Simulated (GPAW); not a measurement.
# HfS2 (P-3m1): one start, several treatments of the self-energy

How much does the gap of HfS2 (P-3m1) depend on the approximation to the self-energy?

Program: GPAW 26.7.0. Level of theory: PBE and many-body steps on it, plane waves. Results are calculated unless marked as measured.

**What was measured.**

- Gap 1.96 eV: fundamental indirect gap, first of three quoted experimental values; bulk crystal (quoted in “Stress-Tuned Optical Transitions in Layered 1T-MX2 (M=Hf, Zr, Sn; X=S, Se) Crystals”, 2022, pmc:9565717).

Report form: the programs' logs are mostly left out.

### 1. The starting structure

Symmetry: P-3m1, No. 164, trigonal system. The conventional cell has a = 3.640 Å, b = 3.640 Å, c = 6.056 Å, α = 90.00°, β = 90.00°, γ = 120.00°. Nearest to Hf lie 6 S at 2.54 Å. Nearest to S lie 3 Hf at 2.54 Å. Farther neighbours and most contacts between anions are not listed.

Coordinates:

```xyz
3
Lattice="3.6397 0.0000 0.0000 -1.8198 3.1520 0.0000 0.0000 0.0000 6.0556" Properties=species:S:1:pos:R:3 pbc="T T T"
Hf    0.0000    0.0000    0.0000
S     1.8198    1.0507    4.6262
S     0.0000    2.1014    1.4294
```

The cell and positions are those that the Materials Project relaxed with its own functionals (PBE, PBE+U or r2SCAN), kept fixed. Spin-orbit coupling is left out unless a step names it.

### 2. Empty states on the mesh, 6×6×4 mesh, 167 bands

This step: GPAW 26.7.0; DFT, PBE, plane waves, PAW.

The sums over transitions need many empty states on a uniform mesh; this step solves for them.

Input file run.py:

```python
import json
import numpy as np
from gpaw.mpi import world
from gpaw import GPAW

calc = GPAW('gs.gpw').fixed_density(kpts={'size': (6, 6, 4), 'gamma': True},
    parallel={'domain': 1, 'band': 1},
    txt='nscf.txt')
calc.diagonalize_full_hamiltonian(nbands=167)
calc.write('full.gpw', mode='all')
res = {}
kpts = calc.get_ibz_k_points()
res['kpts'] = kpts
res['eigenvalues'] = [calc.get_eigenvalues(kpt=k) for k in range(len(kpts))]
res['n_electrons'] = calc.get_number_of_electrons()

if world.rank == 0:
    with open('result.json', 'w') as f:
        json.dump(res, f, default=lambda x: x.tolist())
```

Command:

```bash
> mpirun -n 4 gpaw python run.py
```

The job ended after 23 s (4 MPI ranks of Arm Neoverse V2, shared host; peak memory 1.4 GiB).

Numbers from this step:

```yaml
gap: 1.225 eV
k_of_the_valence_top: 0, 0, 0
k_of_the_conduction_bottom: 0.5, 0.5, 0.5
least_direct_gap: 1.978 eV
k_points_computed: 24
lowest_point_of_the_top_converged_band_above_the_valence_top: 90.6622 eV
```

On this mesh the gap is 1.225 eV.

### 3. G0W0, Godby-Needs plasmon pole

G0W0 replaces the xc potential by the self-energy, built once from these orbitals. Only a window of levels is corrected, while the sums run over the empty bands that the input names.

This step: G0W0 with a vertex from the rALDA kernel on PBE, plane waves, PAW.

Input file run.py:

```python
import json
import numpy as np
from gpaw.mpi import world
from gpaw.response.g0w0 import G0W0

gw = G0W0('full.gpw',
    filename='gw',
    kpts=[0, 4, 23],
    bands=(10, 14),
    ecut=100,
    nbands=157,
    integrate_gamma='WS',
    ppa=True,
    xc='rALDA',
    fxc_mode=None,
    fxc_modes=['GWP', 'GWS', 'GWG'],
    do_GW_too=True)
gw.calculate()
res = {mode: {k: v for k, v in r.items() if k != 'sigma_eskwn'}
       for mode, r in gw.all_results.items()}

if world.rank == 0:
    with open('result.json', 'w') as f:
        json.dump(res, f, default=lambda x: x.tolist())
```

Command:

```bash
> mpirun -n 4 gpaw python run.py
```

It took 8.4 min on 4 MPI ranks; peak memory 2.8 GiB.

This step gave:

```yaml
gap_with_the_vertex_in_the_polarisability: 2.084 eV
gap_with_the_vertex_in_the_self_energy: 2.299 eV
gap_with_the_vertex_in_both: 2.214 eV
g0w0_gap_on_the_points_computed: 2.182 eV
least_direct_g0w0_gap_on_the_computed_points: 3.075 eV
z_at_the_valence_top: 0.7818
z_at_the_conduction_bottom: 0.8012
starting_gap_on_the_mesh: 1.225 eV
k_of_the_valence_top: 0, 0, 0
k_of_the_conduction_bottom: 0.5, 0.5, 0.5
```

The gap on the mesh goes from 1.23 eV to 2.18 eV, a correction of +0.96 eV.

### 4. G0W0 with rALDA vertex

Edit run.py of step 3 so:

```diff
@@ -9,4 +9,4 @@
     bands=(10, 14),
-    ecut=100,
-    nbands=157,
+    ecut=60,
+    nbands=73,
     integrate_gamma='WS',
@@ -14,5 +14,3 @@
     xc='rALDA',
-    fxc_mode=None,
-    fxc_modes=['GWP', 'GWS', 'GWG'],
-    do_GW_too=True)
+    fxc_mode='GWG')
 gw.calculate()
```

Command:

```bash
> mpirun -n 4 gpaw python run.py
```

It took 1.9 min on 4 MPI ranks; peak memory 1.8 GiB; 7.7 min of CPU time.

This step gave:

* quasiparticle gap on the points computed: 2.140 eV
* least direct quasiparticle gap on the computed points: 3.020 eV
* Z at the valence top: 0.7937
* Z at the conduction bottom: 0.8095
* starting gap on the mesh: 1.225 eV
* k of the valence top: 0, 0, 0
* k of the conduction bottom: 0.5, 0.5, 0.5

Against G0W0 in GPAW (6×6×4 mesh, 157 bands, screening to 100 eV, Godby-Needs plasmon pole), the gap moves by −0.042 eV.

### 5. Side by side

Times are wall times on 4 MPI ranks of Arm Neoverse V2, shared host, good to a factor of about two.

```tsv
run	mesh	bands	screening cutoff (eV)	DFT gap (eV)	gap on the mesh (eV)	direct (eV)	time
G0W0, Godby-Needs plasmon pole	6×6×4	157	100	1.225	2.182	3.075	8.4 min
G0W0 with rALDA vertex	6×6×4	73	60	1.225	2.140	3.020	1.9 min
```

### 6. Summary of results

```json
{"G0W0, Godby-Needs plasmon pole": "2.182 eV", "G0W0 with rALDA vertex": "2.140 eV", "known limits": "not at the basis limit; no spin-orbit coupling"}
```

**Reading.** G0W0 with rALDA vertex: −0.042 eV against G0W0, Godby-Needs plasmon pole, at other bands or cutoff, so not like for like. With the rALDA kernel as a vertex the gap is 2.08 eV (in the polarisability), 2.30 eV (in the self-energy) and 2.21 eV (in both), against 2.18 eV without. Against experiment, by G0W0, Godby-Needs plasmon pole: the gap of 2.18 eV lies +0.22 eV from the measured 1.96 eV (indirect, quoted 2022). These are gaps on the mesh, at modest bands and cutoff. The calculation has static nuclei and no excitons; a measured gap holds zero-point and thermal motion, which mostly lowers it. Bands and cutoff are finite, so the gap is not at the basis limit. The miss can reach some tenths of an eV and take either sign; the mesh is an error of its own. These stock PAW sets were not made for GW; the filled d or f shell of Hf lies in the frozen core, which bears on start and correction. In the G0W0 runs levels were corrected at 3 k points alone, so a gap called «on the mesh» is the least over those, and an edge elsewhere would be missed. The many-body steps are scalar-relativistic: spin-orbit coupling is not in them.

[Paths, hosts, dates, memory and timing lines, banners, echoed tables and standing remarks are left out of the program output.]

[Logs are printed without paths, hosts, clocks, repeated set-up lines and the standing remarks that a program may print on its own settings, such as how far it seeks lower states.]

[Runs of the session that timed out or met a known fault of the program may be left out.]

[Hosts, paths, dates, database ids (printed as entryN), source tags and the programs' standing remarks are cut or masked in the printed files.]
